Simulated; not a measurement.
# Meshes and cutoff for the phonons of KBr (Pm-3m)

Aim: how dense must the meshes and how high the cutoff be for the phonons of KBr (Pm-3m)?

Method: DFT LDA, scalar-relativistic, plane waves, PAW; PAW set soft_1.

### 1. Set-up

It takes space group Pm-3m (No. 221, cubic). The conventional cell has a = 3.830 Å, b = 3.830 Å, c = 3.830 Å, α = 90.00°, β = 90.00°, γ = 90.00°. K has 8 Br at 3.32 Å nearest. Nearest to Br lie 8 K at 3.32 Å. Farther neighbours and most contacts between anions are not listed.

### 2. Relaxing to small forces for the phonons

Phonons need a cell at rest on their own settings, so the relaxation is repeated with tight tolerances on forces and stress, using the mesh and the filling of the phonon run that follows.

Contents of input.yaml:

```yaml
crystal:
  lattice:
    - [3.8302935682, 0.0, 0.0]
    - [0.0, 3.8302935682, 0.0]
    - [0.0, 0.0, 3.8302935682]
  atoms:
    - { symbol: K, position: [0.0, 0.0, 0.0] }
    - { symbol: Br, position: [0.5, 0.5, 0.5] }
kpoints:
  mp_grid: { grid: [8, 8, 8] }
hamiltonian:
  xc: lda
  pseudopotentials: { kind: paw, paw: { folder: soft_1 }, xc_functional: pbe }
scf:
  occupations: { method: fixed }
output:
  forces: true
  stress: true
  eigenvalues: true
relax:
  adjacent_minimum: "off"
  f_tol: 0.001
  max_steps: 60
  cell: { stress_tol: 0.01 }
```

Command:

```sh
$ dft run input.yaml --threads 4 --pin off --max-ram 10240MiB --backend cpu --events-out ev --progress --plain --runs-dir out
```

Numbers of over 12 decimals in the logs are rounded to 6 here.

What it wrote:

```text
Engine: dft, aarch64-unknown-linux-gnu
Pseudopotentials: kind: paw
Pseudopotential: K, paw, valence charge 9, recommended cutoff 420 eV (normal), soft_1/K.paw
Pseudopotential: Br, paw, valence charge 7, recommended cutoff 420 eV (normal), soft_1/Br.paw
Functional definition: SPW92
  exchange = slater_x
  correlation = pw_c
Crystal: 2 atoms, lattice volume = 56.195 Å³
[...]
--- Relaxed structure (3 steps of the walk, 3 accepted, 1 SCFs on fresh bases) ---
  F+E_penalty+E_count = -4193.59073973 eV   max|allowed force component| = 3.328e-31 eV/Å   (the final SCF, on the basis selected at the relaxed cell)
  cell:  # Å, volume = 56.1120 Å³
    - [3.828412, 0, 0]
    - [0, 3.828412, 0]
    - [0.0, 0, 3.828412]
  atoms:
    - { symbol: K, position: [0, 0, 0] }
    - { symbol: Br, position: [0.5, 0.5, 0.5] }
[key lines of the parts left out:]
SCF converged after 7 iterations
Free energy (F): -4193.590740 eV
Fermi energy:    3.460580 eV
P = ⅓ Tr σ = -0.0000 GPa (-0.000 kbar)
```

The job ended after 1.8 s (4 threads of Arm Neoverse V2, shared host; peak memory 0.3 GiB; 6 s of CPU time).

Little changed from the start: no atom moved by 0.005 Å and no cell edge by 0.1 %.

This step gave:

- pressure: -3.72e-5 GPa
- gap on the k-mesh: 4.029 eV
- volume per atom: 28.06 Å³
- direct gap on mesh: 4.352 eV

The forces vanish by symmetry and the pressure is 0.000 GPa, within the tolerances set. The cell now holds 28.06 Å³/atom.

### 3. The dispersion

Stability and thermal properties need the whole zone. Linear response on a 4×4×4 q mesh gives force constants as far as a supercell of that size would, and the tensors from the zone-centre run are typed in so that the long-range dipole term is interpolated apart.

Contents of input.yaml:

```yaml
crystal:
  lattice:
    - [3.8284122424, 0.0, 0.0]
    - [0.0, 3.8284122424, 0.0]
    - [0.0, 0.0, 3.8284122424]
  atoms:
    - { symbol: K, position: [0.0, 0.0, 0.0] }
    - { symbol: Br, position: [0.5, 0.5, 0.5] }
kpoints:
  mp_grid: { grid: [8, 8, 8] }
hamiltonian:
  xc: lda
  pseudopotentials: { kind: paw, paw: { folder: soft_1 }, xc_functional: pbe }
scf:
  occupations: { method: fixed }
output:
  eigenvalues: true
phonons:
  method: dfpt
  qmesh: [4, 4, 4]
  temperatures: { t_max: 1000, t_step: 50 }
  qpath:
    path:
      - [[0.0, 0.0, 0.0], [0.0, 0.5, 0.0], [0.5, 0.5, 0.0], [0.0, 0.0, 0.0], [0.5, 0.5, 0.5], [0.0, 0.5, 0.0]]
      - [[0.5, 0.5, 0.5], [0.5, 0.5, 0.0]]
    npoints: 10
  non_analytic_term:
    high_frequency_dielectric_tensor: [[3.1298, 0.0, 0.0], [0.0, 3.1298, 0.0], [0.0, 0.0, 3.1298]]
    born_effective_charges:
      - { species: K, tensor: [[1.1924, 0.0, 0.0], [0.0, 1.1924, 0.0], [0.0, 0.0, 1.1924]] }
      - { species: Br, tensor: [[-1.1924, 0.0, 0.0], [0.0, -1.1924, 0.0], [0.0, 0.0, -1.1924]] }
    source: "zone-centre run at this cell"
```

What it wrote:

```text
[...]
Crystal: 2 atoms, lattice volume = 56.112 Å³
Basis set: ecut = 420 eV, 1045 PW (Γ), exchange–correlation on 54×54×54 points (8 copies of the dense FFT grid, shifted against one another)
Bands: 12, of which v1, the nominal top of the filled ones, is band 8 counted from 1 (7 counted from 0)
Symmetry: 48 space group operations
k-points: 35 of 512
[...]
SCF iter   1: F=—  HF=-4194.249547 eV  |F-HF|=—  |Δ(HF+E_count)|=         —  Δρ=3.91e-2  dr2=1.47e0  ethr=3.10e-3  ⟨swp⟩=4.2  Hψ=2279  notcnv=0  defer=58
[...]
SCF iter   8: F=-4193.590739 eV  HF=-4193.590739 eV  |F-HF|=1.82e-12  |Δ(HF+E_count)|=  5.46e-12  Δρ=4.72e-8  dr2=9.80e-13  ethr=1.00e-12  ⟨swp⟩=7.9  Hψ=2626  notcnv=0
SCF 1 converged in 8 iterations: F = -4193.590739 eV  dr2 = 9.80e-13
[...]
NSCF: frozen V_eff on 35 k-points
[...]
DFPT response loops at q = (0, 0, 0) (fractional): preconditioner auto → none (the input reference at scf.mixing.eps_inf says where Resta's filter doesn't serve); β = 0.50; Broyden in place of MSR1
[...]
SCF converged after 8 iterations
Free energy (F): -4193.590739 eV
[...]
Internal energy: -4193.590739 eV  (E = F + TS)
E sigma→0 (E₀):  -4193.590739 eV
Fermi energy:    3.460579 eV
[...]
--- Band table (eV; the first three rows and the last of 35) ---
  k-point 0: bands = [... 4 lower, -8.2956, 3.1379, 3.1379, 3.1379, 7.4900, 8.7843, 8.7843, 13.2526]
  k-point 1: bands = [... 4 lower, -8.2702, 2.6732, 3.1353, 3.1353, 7.9344, 8.9199, 9.2355, 13.1994]
  k-point 2: bands = [... 4 lower, -8.2024, 1.8148, 3.1283, 3.1283, 8.8049, 9.3149, 10.3594, 13.1451]
  k-point 34: bands = [... 4 lower, -8.4871, 1.5174, 1.5174, 1.5174, 10.9355, 10.9355, 10.9355, 13.3237]
--- Phonons (Γ-DFPT): 2 representative perturbations + reference (Σ response iterations 6) ---
  ASR residual: 5.304e-5 → 0.000e0 eV/Å²; symmetrization residual: 2.948e-6 eV/Å²
  ASR residual per site (eV/Å²): 5.30e-5 7.89e-6
  Γ frequencies (cm⁻¹): 0.00 0.00 0.00 106.06 106.06 106.06
--- Phonons (arbitrary-q DFPT): 10 irreducible q on the 4×4×4 mesh ---
  q = [0.0000, 0.0000, 0.0000] (star 1, of the zone-centre solve; hermiticity 5.43e-6, symmetrization 2.13e-13): -0.00 -0.00 0.00 106.06 106.06 106.06
  q = [0.0000, 0.0000, 0.2500] (star 6, 4 solved perturbations in 640 linear systems a pass and spin channel, the states on 200 of 512 k-point pairs; hermiticity 1.91e-6, symmetrization 2.18e-13): 34.10 34.10 76.41 97.10 97.10 161.31
[...]
q = [0.0000, 0.2500, -0.5000] (star 12, 6 solved perturbations on 200 of 512 k-point pairs; hermiticity 3.98e-6, symmetrization 3.74e-14): 53.68 78.60 82.60 90.00 116.66 137.42
[...]
sum rule: each row above includes the acoustic sum rule's correction from the zone centre's row sums; it moved no ω² by more than (0.61 cm⁻¹)²
  mesh force constants: q→R imaginary residual 1.57e-18; ASR residual 5.304e-5 → 0.000e0 eV/Å²; symmetrization residual 1.332e-15 eV/Å²
  interpolated dispersion: 63 rows × 6 modes
  density of states and harmonic sums: on the 16×16×16 q-mesh, interpolated from the force constants of a 4×4×4 supercell (with the dipole–dipole term of supplied tensors)
  largest difference from the sums on the solved wave vectors: F 1.19e-2 eV, S 1.59e-5 and C_V 3.97e-6 eV/K
  zero-point energy: 0.034839 eV/cell   skipped modes (ω ≤ 0): 3   left out of the sums: 1.22e-4 of the cell's modes: C_V's classical limit lies that fraction below 3 k_B per atom; for a crystal, a wire or a layer, F and S can be off by more, and a phonons.interpolated_qmesh denser along its periods is the remedy for the sampling
```

It took 68 s on 4 threads; peak memory 0.76 GiB; 4.4 min of CPU time.

This step gave:

```
sum-rule residual before enforcement                    : 5.30e-5 eV/Å²
lowest frequency on the path                            : 0 cm⁻¹
point group                                             : m-3m
highest frequency on the path or at a solved wavevector : 162.6 cm⁻¹
mean frequency                                          : 93.7 cm⁻¹
Debye temperature (second moment)                       : 182 K
logarithmic mean frequency                              : 88.8 cm⁻¹
highest optical mode at the zone centre (no LO-TO term) : 106.1 cm⁻¹
lowest optical zone-centre mode                         : 106.1 cm⁻¹
lowest mode on the q mesh (acoustic modes at Γ apart)   : 34.1 cm⁻¹
zero-point energy per atom                              : 17.42 meV
heat capacity at 300 K                                  : 24.49 J/(mol atoms K)
vibrational entropy at 300 K                            : 46.46 J/(mol atoms K)
```

Frequencies (cm⁻¹) solved at each irreducible wavevector; negative means imaginary. Frequencies by wavevector, by row:

```
q in reciprocal lattice units  star  mode 1  mode 2  mode 3  mode 4  mode 5  mode 6
                        0 0 0     1       0       0       0   106.1   106.1   106.1
                     0 0 0.25     6    34.1    34.1    76.4    97.1    97.1   161.3
                     0 0 -0.5     3    57.7    57.7    81.2    81.2   110.7   156.8
                  0 0.25 0.25    12    42.2    64.4      89    89.8   118.7   135.3
                  0 0.25 -0.5    12    53.7    78.6    82.6      90   116.7   137.4
                  0 -0.5 -0.5     3    49.1    75.9    85.8    85.8   130.1   130.1
               0.25 0.25 0.25     8    71.1    71.1    91.4   111.6   111.6   119.1
               0.25 0.25 -0.5    12    80.4    81.6    87.8   100.6   114.2   128.1
               0.25 -0.5 -0.5     6    79.9    90.3    90.3    99.5   124.7   124.7
               -0.5 -0.5 -0.5     1    96.6    96.6    96.6   117.5   117.5   117.5
```

Interpolated from a 4×4×4 q mesh, with the LO-TO term (at Γ the limit along the path; where Γ stands inside the path, tables give the limit on arrival). The phonon branches at the labelled points (cm⁻¹):

| point | branch 1 | branch 2 | branch 3 | branch 4 | branch 5 | branch 6 |
| --- | --- | --- | --- | --- | --- | --- |
| Γ | 0 | 0 | 0 | 106 | 106 | 163 |
| halfway | 34 | 34 | 76 | 97 | 97 | 161 |
| X | 58 | 58 | 81 | 81 | 111 | 157 |
| halfway | 54 | 79 | 83 | 90 | 117 | 137 |
| M | 49 | 76 | 86 | 86 | 130 | 130 |
| halfway | 42 | 64 | 89 | 90 | 119 | 135 |
| Γ | 0 | 0 | 0 | 106 | 106 | 163 |
| halfway | 71 | 71 | 91 | 112 | 112 | 119 |
| R | 97 | 97 | 97 | 118 | 118 | 118 |
| halfway | 80 | 82 | 88 | 101 | 114 | 128 |
| X | 58 | 58 | 81 | 81 | 111 | 157 |
| jump to R | 97 | 97 | 97 | 118 | 118 | 118 |
| halfway | 80 | 90 | 90 | 100 | 125 | 125 |
| M | 49 | 76 | 86 | 86 | 130 | 130 |

The phonon branches as a text plot (rows in cm⁻¹):

```
    159 |********               ****                     *
    152 |        *             *    *                   *
    146 |         **          *      **                *
    139 |                                             *
    132 |           *****    *         *             *         **
    125 |            **  ****                     ***       ***
    119 |           *        **         ************      **
    112 |      *****           **    *******     ** ****** *
    105 |***                    *****              *        *
     98 |   * *           *** **             ****   *     *  *
     91 |    **    ***   *   *          ******   *** **    ***
     85 |    * * ** ****** **          *   *       ******   * ***
     78 |   *   ***********   *          **         **   *   * **
     71 |         *        **           *             *
     64 |                    *       **                *      *
     58 |      *****           *       *                **     *
     51 |  *        *******   *                                 *
     44 |     *            *** **   ***
     37 |   **                *
     30 | *                    **   *
     24 |  *                     * *
     17 |**                     ** *
     10 |*                       *
      3 |                         *
         Γ      X      M          Γ            R        X|R     M
```

Symmetry leaves 10 wavevectors to solve. The lowest mode among them, the acoustic zeros apart, lies at q = (0, 0, 0.25) and is real, 34.1 cm⁻¹.

### 4. Another q mesh, q mesh 2×2×2

The q mesh is changed to 2×2×2, to see how far the force constants must reach.

Edit input.yaml of step 3 so:

```diff
@@ -19,3 +19,3 @@
   method: dfpt
-  qmesh: [4, 4, 4]
+  qmesh: [2, 2, 2]
   temperatures: { t_max: 1000, t_step: 50 }
```

What it wrote:

```text
[...]
Crystal: 2 atoms, lattice volume = 56.112 Å³
Basis set: ecut = 420 eV, 1045 PW (Γ), exchange–correlation on 54×54×54 points (8 copies of the dense FFT grid, shifted against one another)
Bands: 12, of which v1, the nominal top of the filled ones, is band 8 counted from 1 (7 counted from 0)
Symmetry: 48 space group operations
k-points: 35 of 512
[...]
SCF iter   1: F=—  HF=-4194.249547 eV  |F-HF|=—  |Δ(HF+E_count)|=         —  Δρ=3.91e-2  dr2=1.47e0  ethr=3.10e-3  ⟨swp⟩=4.2  Hψ=2279  notcnv=0  defer=58
[...]
SCF iter   8: F=-4193.590739 eV  HF=-4193.590739 eV  |F-HF|=1.82e-12  |Δ(HF+E_count)|=  5.46e-12  Δρ=4.72e-8  dr2=9.80e-13  ethr=1.00e-12  ⟨swp⟩=7.9  Hψ=2626  notcnv=0
SCF 1 converged in 8 iterations: F = -4193.590739 eV  dr2 = 9.80e-13
[...]
SCF converged after 8 iterations
Free energy (F): -4193.590739 eV
[...]
Internal energy: -4193.590739 eV  (E = F + TS)
E sigma→0 (E₀):  -4193.590739 eV
Fermi energy:    3.460579 eV
[...]
--- Band table (eV; the first three rows and the last of 35) ---
  k-point 0: bands = [... 4 lower, -8.2956, 3.1379, 3.1379, 3.1379, 7.4900, 8.7843, 8.7843, 13.2526]
  k-point 1: bands = [... 4 lower, -8.2702, 2.6732, 3.1353, 3.1353, 7.9344, 8.9199, 9.2355, 13.1994]
  k-point 2: bands = [... 4 lower, -8.2024, 1.8148, 3.1283, 3.1283, 8.8049, 9.3149, 10.3594, 13.1451]
  k-point 34: bands = [... 4 lower, -8.4871, 1.5174, 1.5174, 1.5174, 10.9355, 10.9355, 10.9355, 13.3237]
[...]
ASR residual: 5.304e-5 → 0.000e0 eV/Å²; symmetrization residual: 2.948e-6 eV/Å²
  ASR residual per site (eV/Å²): 5.30e-5 7.89e-6
  Γ frequencies (cm⁻¹): 0.00 0.00 0.00 106.06 106.06 106.06
--- Phonons (arbitrary-q DFPT): 4 irreducible q on the 2×2×2 mesh ---
[...]
interpolated dispersion: 63 rows × 6 modes
[...]
```

It took 14 s on 4 threads; peak memory 0.52 GiB.

This step gave:

```yaml
mean_frequency: 93.2 cm⁻¹
logarithmic_mean_frequency: 87.9 cm⁻¹
lowest_mode_on_the_q_mesh_acoustic_modes_at_gamma_apart: 49.08 cm⁻¹
zero_point_energy_per_atom: 17.33 meV
vibrational_entropy_at_300_k: 46.72 J/(mol atoms K)
```

Frequencies (cm⁻¹) solved at each irreducible wavevector; negative means imaginary. Frequencies by wavevector, by row:

```csv
q in reciprocal lattice units,star,mode 1,mode 2,mode 3,mode 4,mode 5,mode 6
0 0 0,1,0,0,0,106.1,106.1,106.1
0 0 -0.5,3,57.7,57.7,81.2,81.2,110.7,156.8
0 -0.5 -0.5,3,49.1,75.9,85.8,85.8,130.1,130.1
-0.5 -0.5 -0.5,1,96.6,96.6,96.6,117.5,117.5,117.5
```

Interpolated from a 2×2×2 q mesh, rough between the solved points, with the LO-TO term (at Γ the limit along the path; where Γ stands inside the path, tables give the limit on arrival). The phonon branches at the labelled points (cm⁻¹):

```csv
point,branch 1,branch 2,branch 3,branch 4,branch 5,branch 6
Γ,0,0,0,106,106,163
halfway,34,34,74,97,97,162
X,58,58,81,81,111,157
halfway,54,79,79,92,115,140
M,49,76,86,86,130,130
halfway,42,60,88,90,121,138
Γ,0,0,0,106,106,163
halfway,66,66,91,112,112,124
R,97,97,97,118,118,118
halfway,77,77,89,98,115,131
X,58,58,81,81,111,157
jump to R,97,97,97,118,118,118
halfway,77,90,90,99,125,125
M,49,76,86,86,130,130
```

The phonon branches as a text plot (rows in cm⁻¹):

```
    159 |*********              ****                     *
    152 |         *            *    *                  **
    146 |          *          *      **               *
    139 |           *        *                       *
    132 |            ***** **          *            *          **
    125 |            **  ****           *         **        ***
    119 |           *        **          ***********      **
    112 |      *****           **    *******     ** ****** *
    105 |***                    *****              *        *
     98 |   * *           *** **             ****   *     *  *
     91 |    **   ****   *   *          ******   *****     ***
     85 |    * * *  *****  ***         *   *      **  ***   * ***
     78 |       ***********   *          **         *    *   * **
     71 |   *     **       **                        **
     64 |                            ** *             **      *
     58 |      *****         * *       *                **     *
     51 |           *******   *                                 *
     44 |  *  *            ***      ***
     37 |    *                ***
     30 | * *                  *    *
     24 |  *                    ** *
     17 |**                     *  *
     10 |*                       *
      3 |                         *
         Γ      X      M          Γ            R        X|R     M
```

The mean frequency is 93.2 cm⁻¹, -0.5 cm⁻¹ against the base run.

The highest branch reaches 163 cm⁻¹ on this path, at Γ. No branch goes imaginary on this path.

### 5. Another q mesh, k-mesh 9×9×9, q mesh 3×3×3

The q mesh is changed to 3×3×3, to see how far the force constants must reach; the k mesh is 9×9×9, against 8×8×8 in the base run, so that the q mesh divides it.

Edit input.yaml of step 4 so:

```diff
@@ -9,3 +9,3 @@
 kpoints:
-  mp_grid: { grid: [8, 8, 8] }
+  mp_grid: { grid: [9, 9, 9] }
 hamiltonian:
@@ -19,3 +19,3 @@
   method: dfpt
-  qmesh: [2, 2, 2]
+  qmesh: [3, 3, 3]
   temperatures: { t_max: 1000, t_step: 50 }
```

What it wrote:

```text
[...]
Crystal: 2 atoms, lattice volume = 56.112 Å³
Basis set: ecut = 420 eV, 1045 PW (Γ), exchange–correlation on 54×54×54 points (8 copies of the dense FFT grid, shifted against one another)
Bands: 12, of which v1, the nominal top of the filled ones, is band 8 counted from 1 (7 counted from 0)
Symmetry: 48 space group operations
k-points: 35 of 729
[...]
k-point 34: bands = [... 4 lower, -8.4824, 1.5609, 1.5609, 1.5961, 10.6963, 10.9033, 10.9033, 13.2307]
[...]
ASR residual: 4.789e-5 → 0.000e0 eV/Å²; symmetrization residual: 2.452e-6 eV/Å²
  ASR residual per site (eV/Å²): 4.79e-5 1.09e-5
  Γ frequencies (cm⁻¹): 0.00 0.00 0.00 106.06 106.06 106.06
--- Phonons (arbitrary-q DFPT): 4 irreducible q on the 3×3×3 mesh ---
[...]
interpolated dispersion: 63 rows × 6 modes
[...]
[key lines of the parts left out:]
SCF converged after 8 iterations
Free energy (F): -4193.590749 eV
Fermi energy:    3.438157 eV
```

It took 32 s on 4 threads; peak memory 0.85 GiB; 2 min of CPU time.

The mean frequency is 93.6 cm⁻¹, -0.1 cm⁻¹ against the base run, whose k mesh differs too.

### 6. Another q mesh, k-mesh 12×12×12, q mesh 6×6×6

The q mesh is changed to 6×6×6, to see how far the force constants must reach; the k mesh is 12×12×12, against 8×8×8 in the base run, so that the q mesh divides it.

Edit input.yaml of step 5 so:

```diff
@@ -9,3 +9,3 @@
 kpoints:
-  mp_grid: { grid: [9, 9, 9] }
+  mp_grid: { grid: [12, 12, 12] }
 hamiltonian:
@@ -19,3 +19,3 @@
   method: dfpt
-  qmesh: [3, 3, 3]
+  qmesh: [6, 6, 6]
   temperatures: { t_max: 1000, t_step: 50 }
```

What it wrote:

```text
[...]
Crystal: 2 atoms, lattice volume = 56.112 Å³
Basis set: ecut = 420 eV, 1045 PW (Γ), exchange–correlation on 54×54×54 points (8 copies of the dense FFT grid, shifted against one another)
Bands: 12, of which v1, the nominal top of the filled ones, is band 8 counted from 1 (7 counted from 0)
Symmetry: 48 space group operations
k-points: 84 of 1728
[...]
k-point 83: bands = [... 4 lower, -8.4870, 1.5174, 1.5174, 1.5174, 10.9355, 10.9355, 10.9355, 13.3237]
[...]
ASR residual: 4.573e-5 → 0.000e0 eV/Å²; symmetrization residual: 9.182e-7 eV/Å²
  ASR residual per site (eV/Å²): 4.57e-5 1.48e-6
  Γ frequencies (cm⁻¹): 0.00 0.00 0.00 106.06 106.06 106.06
--- Phonons (arbitrary-q DFPT): 20 irreducible q on the 6×6×6 mesh ---
[...]
interpolated dispersion: 63 rows × 6 modes
[...]
[key lines of the parts left out:]
SCF converged after 8 iterations
Free energy (F): -4193.590752 eV
Fermi energy:    3.460545 eV
```

Elapsed: 9.2 min, on 4 threads; peak memory 2.5 GiB.

The mean frequency is 93.7 cm⁻¹, +0.0 cm⁻¹ against the base run, whose k mesh differs too.

(Part 1 of 3 ends here.)

[Logs are printed without paths, hosts, clocks, repeated set-up lines and the standing remarks that a program may print on its own settings, such as how far it seeks lower states.]

[Hosts, paths, dates, database ids (printed as entryN), source tags and the programs' standing remarks are cut or masked in the printed files.]
